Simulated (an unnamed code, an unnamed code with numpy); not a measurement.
# LuCuS2: gap against V/V0, fitted and tested on a withheld row

System: LuCuS2, 1 Lu, 1 Cu and 2 S in the cell, space group P3m1. Cell as run: a = 3.799, b = 3.799, c = 5.989 Å, angles 90.0, 90.0, 120.0°, 4 atoms. From the study “LuCuS2: band edges against volume”.

Method: DFT PBEsol, scalar-relativistic, plane waves, PAW (unnamed code). Settings shared by all rows: cutoff 420 eV, 9×9×6 k-mesh. A parabola through the 4 points from -4.6 to 6.4 GPa with the conduction minimum at L gives a gap of 1.19 eV and a slope of -30 meV/GPa at zero pressure. Semilocal functionals usually give gaps that are too small, and light masses that are too light along with them. Spin–orbit coupling is left out, which can shift and split bands of the heavier elements.

Computed values, one withheld:

| V/V0 | gap (eV) |
| --- | --- |
| 0.85 | 0.6841 |
| 0.9 | 0.8776 |
| 0.94 | 1.0132 |
| 0.97 | 1.1039 |
| 1.03 | ? |
| 1.06 | 1.3310 |

**Question.** Choose a law, fit it, and give the withheld gap (V/V0 = 1.03).

**Law.** While the same band edges bound the gap, it moves smoothly with the deformation; a parabola in u = ln(V/0.97) holds the slope and its change. In symbols, E_g = c0 + c1 u + c2 u², with gap in eV.

**Fit.** Least squares on 5 rows gives c0 = 1.10397, c1 = 2.80844 and c2 = -2.81245.

| V/V0 | u | computed | fit | computed − fit |
| --- | --- | --- | --- | --- |
| 0.85 | -0.13206 | 0.6841 | 0.68404 | 0.00006 |
| 0.9 | -0.074901 | 0.8776 | 0.87784 | -0.00024 |
| 0.94 | -0.031416 | 1.0132 | 1.01296 | 0.00024 |
| 0.97 | 0 | 1.1039 | 1.10397 | -0.00007 |
| 1.06 | 0.088728 | 1.3310 | 1.33102 | -0.00002 |

The slope at u = 0 is 2.81 eV per unit of ln V, the volume deformation potential of the gap.

**Prediction.** At V/V0 = 1.03, u = 0.060018, so the law predicts 1.26240 eV. The computed value is 1.2622 eV, 0.00020 below the prediction (under 0.1 % of it). The row lies between fitted rows, so this is an interpolation. The miss is 1.3 times the rms residual of the fit, 0.00016.

Measured cost of this study's runs, whether or not they are used above (unnamed code, PBEsol, LuCuS2, 4 atoms, cutoff 420 eV), all on 4 threads of Arm Neoverse V2, shared host:

| run | k-mesh | dense mesh | runs | wall time |
| --- | --- | --- | --- | --- |
| SCF | 6×6×4 | – | 1 | 2.6 s |
| cell relaxation | 9×9×6 | – | 8 | 11 to 36 s each |
| SCF, dense-mesh levels and bands, from a saved state | 9×9×6 | 12×12×8 | 3 | 11 to 12 s each |
| SCF and states at listed k-points, from a saved state | 9×9×6 | – | 6 | 7.6 to 14 s each |
| SCF, dense-mesh levels and bands, from a saved state | 9×9×6 | 18×18×8 | 3 | 15 to 16 s each |

[Hosts, paths, dates, database ids (printed as entryN), source tags and the programs' standing remarks are cut or masked in the printed files.]
